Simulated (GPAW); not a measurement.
# Se K-edge XANES of MgSe (Fm-3m)

How does the Se K edge of MgSe (Fm-3m) move when the bonds are compressed or stretched?

Method: X-ray absorption from dipole matrix elements to empty bands, plane-wave PAW revPBE, in GPAW 26.7.0.

The database entry behind the starting cell differs from later determinations by our own check (0.1 to 0.3 % short, probably kX units), so it need not match the best structure at ambient conditions.

## (1) Set-up

The structure is cubic, space group Fm-3m (No. 225). The conventional cell has a = 5.451 Å, b = 5.451 Å, c = 5.451 Å, α = 90.00°, β = 90.00°, γ = 90.00°. Nearest to Se lie 6 Mg at 2.73 Å. Mg has 6 Se at 2.73 Å nearest. Farther neighbours and most contacts between anions are not listed.

Coordinates:

```
Se Mg
1.0
     0.00000    2.72550    2.72550
     2.72550    0.00000    2.72550
     2.72550    2.72550    0.00000
Se Mg
1 1
Cartesian
  2.7255 2.7255 2.7255
  0.0000 0.0000 0.0000
```

## (2) The field without a hole

A plain self-consistent run shows whether there is a gap, which decides the set-up of the core-hole run.

File scf.py:

```python
import numpy as np
from ase import Atoms
from ase.parallel import parprint, paropen
from gpaw import GPAW, PW, FermiDirac, Mixer, MixerDif, setup_paths
from gpaw.test import gen
setup_paths.insert(0, '.')
gen('Se', name='nch1s', xcname='revPBE', corehole=(1, 0, 0), write_xml=True)
from gpaw.mpi import world
world.barrier()

atoms = Atoms('SeMg',
    cell=[[0, 2.7255, 2.7255],
     [2.7255, 0, 2.7255],
     [2.7255, 2.7255, 0]],
    scaled_positions=[[0.5, 0.5, 0.5],
     [0, 0, 0]],
    pbc=True)
atoms.calc = calc = GPAW(legacy_gpaw=True, mode=PW(430), xc='revPBE', setups={0: 'nch1s'},
    kpts={'size': (8, 8, 8), 'gamma': True}, occupations=FermiDirac(0.05),
    charge=0, mixer=Mixer(0.1, 5, 50), maxiter=150,
    convergence={'density': 0.0001}, txt='scf.txt')
energy = atoms.get_potential_energy() + calc.get_reference_energy()
ef = calc.get_fermi_level()
out = dict(energy=energy, fermi=ef, forces=atoms.get_forces().tolist())
parprint(f'all-electron energy {energy:.4f} eV, Fermi level {ef:.4f} eV')
ev = np.array([[calc.get_eigenvalues(k, s) for k in range(len(calc.get_ibz_k_points()))] for s in range(calc.get_number_of_spins())])
out['homo'], out['lumo'], out['counts'] = ev[ev < ef].max(), ev[ev > ef].min(), sorted(set((ev < ef).sum((0, 2)).tolist()))
out['filled'] = (ev[:, 0] < ef).sum(1).tolist()
import json
with paropen('out.json', 'w') as f:
    json.dump(out, f)
```

Command:

```sh
OMP_NUM_THREADS=1 mpirun -n 2 gpaw python scf.py
```

Numbers of over 12 decimals in the logs are rounded to 6 here.

Log:

```text
Input parameters:
  convergence: {density: 0.0001}
  kpts: {gamma: True,
         size: (8, 8, 8)}
  maxiter: 150
  mixer: {backend: pulay,
          beta: 0.1,
          method: separate,
          nmaxold: 5,
          weight: 50}
  mode: {ecut: 430.0,
         name: pw}
  occupations: {fixmagmom: False,
                name: fermi-dirac,
                width: 0.05}
  setups: {0: nch1s}
  xc: revPBE

Initialize ...

[... PAW data sets ...]

Reference energy: -71559.966176  # eV

Spin-paired calculation

[... convergence settings ...]
Symmetries present (total): 48
  [... symmetry matrices ...]

512 k-points: 8 x 8 x 8 Monkhorst-Pack grid + [1/16,1/16,1/16]
29 k-points in the irreducible part of the Brillouin zone
       k-points in crystal coordinates                weights
   0:     0.00000000    0.00000000    0.00000000          1/512
   1:     0.12500000    0.12500000    0.00000000          6/512
   2:     0.12500000    0.12500000    0.12500000          8/512
   3:     0.25000000    0.12500000    0.12500000         12/512
   4:     0.25000000    0.25000000    0.00000000          6/512
   5:     0.25000000    0.25000000    0.12500000         24/512
   6:     0.25000000    0.25000000    0.25000000          8/512
   7:     0.37500000    0.25000000   -0.37500000         24/512
   8:     0.37500000    0.25000000    0.12500000         24/512
   9:     0.37500000    0.25000000    0.25000000         24/512
          ...
  28:     0.50000000    0.50000000    0.50000000          4/512

Wave functions: Plane wave expansion
  Cutoff energy: 430.000 eV
  Number of coefficients (min, max): 790, 869
  Pulay-stress correction: 0.000000 eV/Ang^3 (de/decut=0.000000)
  Using FFTW library
  Wavefunction extrapolation:
    Improved wavefunction reuse through dual PAW basis

Occupation numbers: Fermi-Dirac:
  width: 0.0500  # eV

Eigensolver
   Davidson(niter=2)

Densities:
  Coarse grid: 20*20*20 grid
  Fine grid: 40*40*40 grid
  Total Charge: 0.000000

Density mixing:
  Method: separate
  Backend: pulay
  Linear mixing parameter: 0.1
  old densities: 5
  Width of damping distribution: 1.1
  Damping of long wavelength oscillations: 50

[... Hamiltonian set-up ...]
Number of atoms: 2
Number of atomic orbitals: 12
Number of bands in calculation: 12
Number of valence electrons: 16
Bands to converge: occupied

... initialized

Initializing position-dependent things.

Density initialized from atomic densities
Creating initial wave functions:
  12 bands from LCAO basis set

                Se

       Mg

Atomic positions and initial magnetic moments

Positions:
   0 Se     2.725500    2.725500    2.725500    ( 0.0000,  0.0000,  0.0000)
   1 Mg     0.000000    0.000000    0.000000    ( 0.0000,  0.0000,  0.0000)

Unit cell:
           periodic     x           y           z      points  spacing
  1. axis:    yes    0.000000    2.725500    2.725500    20     0.1574
  2. axis:    yes    2.725500    0.000000    2.725500    20     0.1574
  3. axis:    yes    2.725500    2.725500    0.000000    20     0.1574

  Lengths:   3.854439   3.854439   3.854439
  Angles:   60.000000  60.000000  60.000000

Effective grid spacing dv^(1/3) = 0.1717

iter:   1    -7.226212
iter:   2    -7.166521   -0.65  -1.18
iter:   3    -7.043210   -1.16  -1.25
iter:   4    -7.047692   -1.88  -1.68
iter:   5    -7.056577   -2.12  -1.78
iter:   6    -7.055707   -2.75  -2.45
iter:   7    -7.055837c  -4.19  -2.90
iter:   8    -7.055594c  -4.70  -2.80
iter:   9    -7.055597c  -5.89  -3.67
iter:  10    -7.055599c  -5.94  -3.75
iter:  11    -7.055596c  -6.77  -3.76
iter:  12    -7.055596c  -7.28  -4.31c
iter:  13    -7.055596c  -8.35c -4.84c

Converged after 13 iterations.

Dipole moment: (0.000000, 0.000000, 0.000000) |e|*Ang

Energy contributions relative to reference atoms: (reference = -71559.966176)

Kinetic:        +11.848111
Potential:       -9.854561
External:        +0.000000
XC:              -8.970541
Entropy (-ST):   -0.000000
Local:           -0.078605
SIC:             +0.000000
--------------------------
Free energy:     -7.055596
Extrapolated:    -7.055596

Showing only first 2 kpts
 Kpt  Band  Eigenvalues  Occupancy
  0     6      5.03439    2.00000
  0     7      5.03439    2.00000
  0     8      7.78041    0.00000
  0     9     12.48553    0.00000

  1     6      4.68318    2.00000
  1     7      4.68319    2.00000
  1     8      9.12521    0.00000
  1     9     12.71410    0.00000

Fermi level: 5.98674

Gap: 1.938 eV
Transition (v -> c):
  (s=0, k=0, n=7, [0.00, 0.00, 0.00]) -> (s=0, k=24, n=8, [0.50, 0.50, 0.00])
Direct/indirect transitions are different
Direct gap: 2.746 eV
Transition at: (s=0, k=0, n=7, [0.00, 0.00, 0.00])

Forces in eV/Ang:
  0 Se    0.00000    0.00000    0.00000
  1 Mg    0.00000   -0.00000   -0.00000
Scalar-relativistic atomic revPBE calculation for Se (Selenium, Z=34)
Core hole in 1s state (1s occupation: 2.0)
600 radial gridpoints.
|------------------------------------------------|
|------------------------------------------------|
[... the atom generator's iteration count ...]

Energy contributions:
-------------------------
Kinetic:    +2477.971916
XC:           -87.964052
Potential:  -4819.436766
-------------------------
Total:      -2429.428902

state      eigenvalue         ekin         rmax
-----------------------------------------------
1s^2.0 :  -459.271306   587.321016        0.029
2s^2.0 :   -59.039756   114.360491        0.164
2p^6.0 :   -51.947080   111.146233        0.132
3s^2.0 :    -7.844713    26.896934        0.502
3p^6.0 :    -5.622153    24.298796        0.500
3d^10.0:    -1.950171    19.203184        0.453
4s^2.0 :    -0.632740     3.600676        1.515
4p^4.0 :    -0.237876     2.227917        1.813
-----------------------------------------------
(units: Bohr and Hartree)

Generating PAW setup
Kinetic energy of the core from tauc = 2492.509997644636
Cutoffs:
rc(s)=1.600
rc(p)=1.900
rc(d)=1.600
rc(vbar)=1.440
rc(comp)=1.600
rc(nct)=1.900

Kinetic energy of the core states: 2461.858897
Charge: 0.0
Core electrons: 28.0
Valence electrons: 6.0
Pseudo-core charge: 1.075173
Shape function alpha=3.906
Pseudo-electron charge 7.361945
state    eigenvalue         norm
--------------------------------
4s(2) :    -0.632740     1.089437
*s    :     0.367260
4p(4) :    -0.237876     1.026974
*p    :     0.762124
*d    :     0.000000
--------------------------------

Diagonalizing with gridspacing h=0.050

state   all-electron     PAW
-------------------------------
4s:      -0.632740    -0.633239
4p:      -0.237876    -0.238247
*d:                    0.036915
*f:                    0.071179
-------------------------------
all-electron energy -71567.0218 eV, Fermi level 5.9867 eV
```

It took 4.8 s on 2 MPI ranks of Arm Neoverse V2, shared host; peak memory 0.16 GiB; 9.2 s of CPU time.

The mesh shows a gap of 1.94 eV, so the hole is first treated in a charged cell, without the excited electron.

## (3) Supercell without a hole, the energy reference

The photon energy needs a difference of total energies, so the cell and mesh of the coming hole run are first run without a hole.

scf.py, as its differences from that of step 2:

```diff
@@ -10,11 +10,17 @@
 
-atoms = Atoms('SeMg',
-    cell=[[0, 2.7255, 2.7255],
-     [2.7255, 0, 2.7255],
-     [2.7255, 2.7255, 0]],
+atoms = Atoms('Se4Mg4',
+    cell=[[0, -5.451, 0],
+     [-5.451, 0, 0],
+     [0, 0, -5.451]],
     scaled_positions=[[0.5, 0.5, 0.5],
-     [0, 0, 0]],
+     [0, 0.5, 0],
+     [0.5, 0, 0],
+     [0, 0, 0.5],
+     [0, 0, 0],
+     [0.5, 0, 0.5],
+     [0, 0.5, 0.5],
+     [0.5, 0.5, 0]],
     pbc=True)
 atoms.calc = calc = GPAW(legacy_gpaw=True, mode=PW(430), xc='revPBE', setups={0: 'nch1s'},
-    kpts={'size': (8, 8, 8), 'gamma': True}, occupations=FermiDirac(0.05),
+    kpts={'size': (4, 4, 4), 'gamma': True}, occupations=FermiDirac(0.02),
     charge=0, mixer=Mixer(0.1, 5, 50), maxiter=150,
```

Log:

```text
Input parameters:
  convergence: {density: 0.0001}
  kpts: {gamma: True,
         size: (4, 4, 4)}
  maxiter: 150
  mixer: {backend: pulay,
          beta: 0.1,
          method: separate,
          nmaxold: 5,
          weight: 50}
  mode: {ecut: 430.0,
         name: pw}
  occupations: {fixmagmom: False,
                name: fermi-dirac,
                width: 0.02}
  setups: {0: nch1s}
  xc: revPBE

Initialize ...

[...]
4s(2) :    -0.632740     1.089437
*s    :     0.367260
4p(4) :    -0.237876     1.026974
*p    :     0.762124
*d    :     0.000000
--------------------------------

Diagonalizing with gridspacing h=0.050

state   all-electron     PAW
-------------------------------
4s:      -0.632740    -0.633239
4p:      -0.237876    -0.238247
*d:                    0.036915
*f:                    0.071179
-------------------------------
all-electron energy -286268.0848 eV, Fermi level 5.6938 eV
[key lines of the parts left out:]
Converged after 15 iterations.
Dipole moment: (-0.000000, -0.000000, -0.000000) |e|*Ang
Free energy:    -28.222700
Fermi level: 5.69379
```

Elapsed: 17 s, on 2 MPI ranks; peak memory 0.22 GiB.

Reference energy: -286268.085 eV with the cores included.

[end of part 1 of 3]

[Banner, clock and machine lines of the logs are left out without a mark of their own.]

[Logs are printed without paths, hosts, clocks, repeated set-up lines and the standing remarks that a program may print on its own settings, such as how far it seeks lower states.]

[Hosts, paths, dates, database ids (printed as entryN), source tags and the programs' standing remarks are cut or masked in the printed files.]

[Lists of maxima count a maximum above −3 eV only where it reaches 4 % of the highest in the window and stands out from its surroundings by 2 % of it (1.5 % where it reaches 55 %); shoulders and weaker maxima are passed over, and of the rest the first, up to two pre-edge ones and the few strongest are named.]
